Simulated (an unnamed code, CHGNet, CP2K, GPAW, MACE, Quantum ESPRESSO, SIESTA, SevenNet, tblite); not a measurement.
## tblite runs on Pnnm (COD entry) AlH3, size series (24 atoms)

Aim: run Pnnm (COD entry) AlH3, size series (24 atoms) in tblite and see how near its forces come to a plane-wave reference.

Main program and level: tblite 0.8.0; the method is named at each step.

**1. Starting point**

The cell holds 24 atoms: 6 Al and 18 H. Cell: a = 5.381 Å, b = 7.356 Å, c = 5.775 Å, α = 90.0°, β = 90.0°, γ = 90.0°. It derives from AlH3 (Pnnm (measured, COD)), repeated 1×1×1. Pnnm (COD entry) AlH3 (cell 5.381, 7.356, 5.775, 90, 90, 90), 1 x 1 x 1 conventional cells; ideal positions. Then every atom was moved at random, 0.05 Å r.m.s. a Cartesian component (hydrogen 0.6 of that).

The yardstick, on the same geometry:

* method: Kohn-Sham DFT, PBE, SSSP efficiency 1.3.0 pseudopotentials, plane waves (Quantum ESPRESSO 7.5); sssp-pbe-1.3.0-efficiency, cutoffs 45/360 Ry, Γ point
* r.m.s. force component: 0.6999 eV/Å
* longest force: 2.885 eV/Å
* pressure: 0.183 GPa
* gap (highest filled to lowest empty level): 3.67 eV
* time: 18 s on 1 thread of Arm Neoverse V2, shared host
* CPU time: 18 s

**2. GFN2-xTB**

Method: GFN2-xTB tight binding, diagonalisation.

File run.py:

```python
import numpy as np
from ase.io import read
from tblite.ase import TBLite

atoms = read("structure.xyz")
atoms.calc = TBLite(method="GFN2-xTB", electronic_temperature=580, accuracy=1.0, max_iterations=250, mixer_damping=0.4, verbosity=1)
energy = atoms.get_potential_energy()
forces = atoms.get_forces()
print(f"energy {energy:.6f} eV")
print("forces (eV/A)")
for i, (a, f) in enumerate(zip(atoms, forces)):
    print(f"{i:4d} {a.symbol:2s} {f[0]:10.5f} {f[1]:10.5f} {f[2]:10.5f}")
stress = -atoms.get_stress(voigt=False) * 160.21766
print("stress (GPa, compression positive)")
for row in stress:
    print(" ".join(f"{x:10.4f}" for x in row))
print("charges (e)")
print(np.array2string(atoms.get_charges(), precision=4, suppress_small=True, max_line_width=110, threshold=100000))
```

File structure.xyz:

```xyz
24
Lattice="5.38060 0.00000 0.00000 0.00000 7.35550 0.00000 0.00000 0.00000 5.77510" Properties=species:S:1:pos:R:3 pbc="T T T"
Al 0.03062 7.31791 2.93375
Al 2.69950 3.72681 0.06047
Al 4.27220 0.67428 5.72774
Al 1.03652 6.66291 5.71013
Al 3.79182 4.28679 2.94894
Al 1.57555 3.15529 2.88790
H 5.37995 3.67621 2.90944
H 2.70983 0.00758 0.04147
H 4.08985 0.55850 1.85386
H 1.28268 6.79516 1.78820
H 3.99865 4.23684 1.09219
H 1.38217 3.11322 1.06724
H 1.29134 6.77971 4.00059
H 4.06397 0.53607 3.94699
H 1.37964 3.11682 4.65912
H 4.01748 4.24729 4.69308
H 0.54656 0.99034 5.74778
H 4.80240 6.45114 0.03211
H 2.18307 4.61646 2.85971
H 3.15615 2.75574 2.89136
H 3.35416 2.03497 0.02668
H 2.04613 5.31942 0.02073
H 4.72901 5.65998 2.91348
H 0.65224 1.67683 2.89038
```

Started as:

```sh
OMP_NUM_THREADS=1 python run.py > output.txt
```

Log:

```text
------------------------------------------------------------
  cycle        total energy    energy error   density error
------------------------------------------------------------
      1     -15.12822818669  -1.5217008E+01   4.9865993E-01
      2     -15.46845366091  -3.4022547E-01   3.6602856E-01
      3     -15.49410201279  -2.5648352E-02   1.7149622E-01
      4     -15.60437566620  -1.1027365E-01   1.3439324E-01
      5     -15.58355151339   2.0824153E-02   1.0168368E-01
      6     -15.61817247875  -3.4620965E-02   3.9683759E-02
      7     -15.62148122859  -3.3087498E-03   2.6144622E-02
      8     -15.62122452155   2.5670704E-04   2.3582208E-02
      9     -15.62192272772  -6.9820617E-04   1.8865785E-02
     10     -15.62201671659  -9.3988868E-05   1.7838973E-02
     11     -15.62205418050  -3.7463914E-05   1.3789399E-02
     12     -15.62229178809  -2.3760758E-04   1.0428920E-02
     13     -15.62227389148   1.7896602E-05   8.2137544E-03
     14     -15.62234823047  -7.4338983E-05   6.3817365E-03
     15     -15.62232995458   1.8275889E-05   5.9805311E-03
     16     -15.62236436000  -3.4405425E-05   4.6558089E-03
     17     -15.62239706859  -3.2708590E-05   2.3294254E-03
     18     -15.62239710666  -3.8068942E-08   1.8452099E-03
     19     -15.62240181574  -4.7090740E-06   1.1647355E-03
     20     -15.62240363563  -1.8198916E-06   6.1435649E-04
     21     -15.62240389788  -2.6224923E-07   4.8269898E-04
     22     -15.62240403704  -1.3916532E-07   3.8525920E-04
     23     -15.62240406088  -2.3841604E-08   2.7266801E-04
     24     -15.62240413667  -7.5786041E-08   1.6987316E-04
     25     -15.62240415783  -2.1165388E-08   9.1708761E-05
     26     -15.62240415299   4.8446029E-09   8.8994991E-05
     27     -15.62240416677  -1.3779518E-08   4.0707339E-05
     28     -15.62240416850  -1.7295623E-09   1.6415926E-05
------------------------------------------------------------
energy -425.107270 eV
forces (eV/A)
   0 Al   -0.27464    0.44928   -0.27542
   1 Al   -0.10618   -0.40659    0.04673
   2 Al   -1.06559    1.98092    0.05374
   3 Al    1.33474   -1.30824    0.12320
   4 Al    1.86269    1.76179    0.14291
   5 Al   -2.08292   -2.76116   -0.09613
   6 H    -0.09427    0.06704   -0.10239
   7 H    -0.30168   -0.18534   -0.06337
   8 H     0.68805   -0.23641   -1.24170
   9 H    -0.53974    0.05420   -0.93489
  10 H    -0.46724   -0.05349    1.12474
  11 H     0.51321    0.20152    1.12369
  12 H    -0.29763    0.04781    0.92106
  13 H     0.54374   -0.21601    1.25169
  14 H     0.69968    0.26675   -0.94001
  15 H    -0.58543   -0.12900   -1.02247
  16 H    -0.35431    0.24044   -0.01391
  17 H     0.27611   -0.80482   -0.00909
  18 H     0.21724    1.31074   -0.05052
  19 H     0.03581   -0.72381   -0.02511
  20 H     0.31372    0.67831   -0.05073
  21 H    -0.40623   -0.31488   -0.04618
  22 H    -0.52341    0.36036    0.01578
  23 H     0.61428   -0.27941    0.06838
stress (GPa, compression positive)
    8.3597    -0.2059     0.0011
   -0.2059     5.7060    -0.0554
    0.0011    -0.0554     0.6002
charges (e)
[ 0.3604  0.3739  0.3063  0.3049  0.3544  0.3533 -0.1833 -0.1    -0.1228 -0.1142 -0.1265 -0.1236 -0.07
 -0.0787 -0.1437 -0.1342 -0.0564 -0.0335 -0.1024 -0.1125 -0.1074 -0.0859 -0.1601 -0.1977]
```

Banners, paths, timers and routine set-up lines are dropped from the logs unmarked, and long logs keep their key lines alone; longer cuts are marked.

Numbers from this run, and their distance from the reference:

```yaml
r_m_s_force_component: 0.788 eV/Å
r_m_s_difference_of_force_components: 470.2 meV/Å
longest_difference_of_force_vectors: 2138 meV/Å
force_difference_over_r_m_s_force: 67.17 %
slope_of_forces_against_the_reference_s: 0.9081
correlation_of_force_components: 0.8066
pressure: 4.889 GPa
pressure_difference: 4.706 GPa
```

Length of the force difference by element (eV/Å):

| element | atoms | mean | most |
| --- | --- | --- | --- |
| Al | 6 | 1.2 | 2.1 |
| H | 18 | 0.50 | 0.82 |

A closer look about H17, picked at random: 12 atoms, nearest first, numbered in the order of the input, with positions taken from that point.

| atom | x | y | z | distance (Å) | bonds | Mulliken charge (e) | Fx | Fy | Fz (eV/Å) |
| --- | --- | --- | --- | --- | --- | --- | --- | --- | --- |
| H17 | 0.00 | 0.00 | 0.00 | 0.00 | 2 | -0.06 | -0.35 | 0.24 | -0.01 |
| Al3 | -1.65 | -0.32 | -0.02 | 1.68 | 6 | 0.31 | -1.07 | 1.98 | 0.05 |
| Al4 | 0.49 | -1.68 | -0.04 | 1.75 | 6 | 0.30 | 1.33 | -1.31 | 0.12 |
| H18 | -1.12 | -1.89 | 0.06 | 2.20 | 2 | -0.03 | 0.28 | -0.80 | -0.01 |
| H8 | 2.16 | -0.98 | 0.07 | 2.38 | 2 | -0.10 | -0.30 | -0.19 | -0.06 |
| H13 | 0.74 | -1.57 | -1.75 | 2.46 | 2 | -0.07 | -0.30 | 0.05 | 0.92 |
| H10 | 0.74 | -1.55 | 1.82 | 2.50 | 2 | -0.11 | -0.54 | 0.05 | -0.93 |
| H15 | 0.83 | 2.13 | -1.09 | 2.53 | 2 | -0.14 | 0.70 | 0.27 | -0.94 |
| H12 | 0.84 | 2.12 | 1.09 | 2.53 | 2 | -0.12 | 0.51 | 0.20 | 1.12 |
| H14 | -1.86 | -0.45 | -1.80 | 2.63 | 2 | -0.08 | 0.54 | -0.22 | 1.25 |
| H9 | -1.84 | -0.43 | 1.88 | 2.66 | 2 | -0.12 | 0.69 | -0.24 | -1.24 |
| H21 | -2.57 | 1.04 | 0.05 | 2.78 | 2 | -0.11 | 0.31 | 0.68 | -0.05 |

Atoms are counted from 1 here, from 0 in the log.

Forces lie 67 % from the reference's.

Left out of this page: tblite IPEA1-xTB (killed or ended with an error).

**3. What came out**

| Quantity | Value |
| --- | --- |
| force difference from the reference | tblite GFN2-xTB, 67 % |

What this shows: Tight binding differs by 67 % (tblite GFN2-xTB); it is another model, with fitted parameters of its own, and the xTB methods hold dispersion. tblite GFN2-xTB, at 67 %: too far off to be of use; its pressure misses by +4.7 GPa. Periodic xTB results under one method name differ between programs and library versions. The reference's pressure holds the uncorrected Pulay stress of its 45 Ry basis, so small pressure differences, and their order, may be the reference's own error. The cell is under 6 Å thick along two periodic directions, so every atom has periodic images of itself close by, which move with it and show among its neighbours and in g(r). The reference's stress is far from hydrostatic: its diagonal is 4.1, 3.1, -6.6 GPa, compression counted positive. The electronic-structure runs sample only Γ, in a cell whose shortest periodic width is 5 Å.

[Also dropped from logs without a mark: logging warnings of Python, and SIESTA's first energy breakdown and zero terms.]

[Logs are printed without paths, hosts, clocks, repeated set-up lines and the standing remarks that a program may print on its own settings, such as how far it seeks lower states.]

[Hosts, paths, dates, database ids (printed as entryN), source tags and the programs' standing remarks are cut or masked in the printed files.]
